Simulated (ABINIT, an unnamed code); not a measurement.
Two runs on BeSe (F-43m).

The database entry behind the starting cell differs from later determinations by our own check (about 1.3 % short), so it need not match the best structure at ambient conditions.

```xyz
2
Lattice="0.0000 2.5350 2.5350 2.5350 0.0000 2.5350 2.5350 2.5350 0.0000" Properties=species:S:1:pos:R:3 pbc="T T T"
Be    0.0000    0.0000    0.0000
Se    1.2675    1.2675    1.2675
```

The cell and positions come from the Crystallography Open Database and are kept as given unless a step says otherwise.

The first (ABINIT, G0W0 on PBE, norm-conserving files, 4×4×4 mesh, 40 bands, screening to 114.3 eV, Godby-Needs plasmon pole) moved the gap on the mesh from 2.54 eV to 4.21 eV.

Q: What gap does the second give (ABINIT, G0W0 on PBE, norm-conserving files, 4×4×4 mesh, 40 bands, screening to 114.3 eV, contour deformation)?

4.21 eV, that is +0.002 eV from the first. These two treatments agree here; that need not hold for other pole counts or grids.

In the G0W0 run levels were corrected at 2 k points alone, so a gap called «on the mesh» is the least over those, and an edge elsewhere would be missed.

The 4×4×4 mesh is coarse for this cell, which bears on the long-range parts of exchange and screening.

Measured cost of this study's runs, whether or not they are used above (ABINIT, PBE, BeSe, 2 atoms, cutoff 39 Ha), all on 1 thread of Arm Neoverse V1, shared host:

| run | k-mesh | bands | screening cutoff | frequencies | wall time |
| --- | --- | --- | --- | --- | --- |
| SCF | 8×8×8 | – | – | – | 36 s |
| states at fixed density | 4×4×4 | 91 | – | – | 47 s |
| screening | 4×4×4 | 40 | 4.2 Ha | plasmon pole | 15 s |
| G0W0 self-energy | 4×4×4 | 40 | 4.2 Ha | plasmon pole | 5.1 s |
| screening | 4×4×4 | 40 | 4.2 Ha | – | 18 s |
| G0W0 self-energy | 4×4×4 | 40 | 4.2 Ha | contour deformation | 4.7 s |

Each time is that of one step. Some steps read the files of earlier runs, which need not all be listed here.

[Paths, hosts, dates, memory and timing lines, banners, echoed tables and standing remarks are left out of the program output.]

[Logs are printed without paths, hosts, clocks, repeated set-up lines and the standing remarks that a program may print on its own settings, such as how far it seeks lower states.]

[Runs of the session that timed out or met a known fault of the program may be left out.]

[Hosts, paths, dates, database ids (printed as entryN), source tags and the programs' standing remarks are cut or masked in the printed files.]

[G0W0 gaps are taken among the corrected bands and points alone; a level outside them can change the order at an edge.]

[Where the unnamed code stands beside ABINIT at settings called matched, ABINIT's density can come from a denser mesh and the files from another edition; pairs whose starting gaps differed by over 0.03 eV were left out, so agreement reads better than it is.]
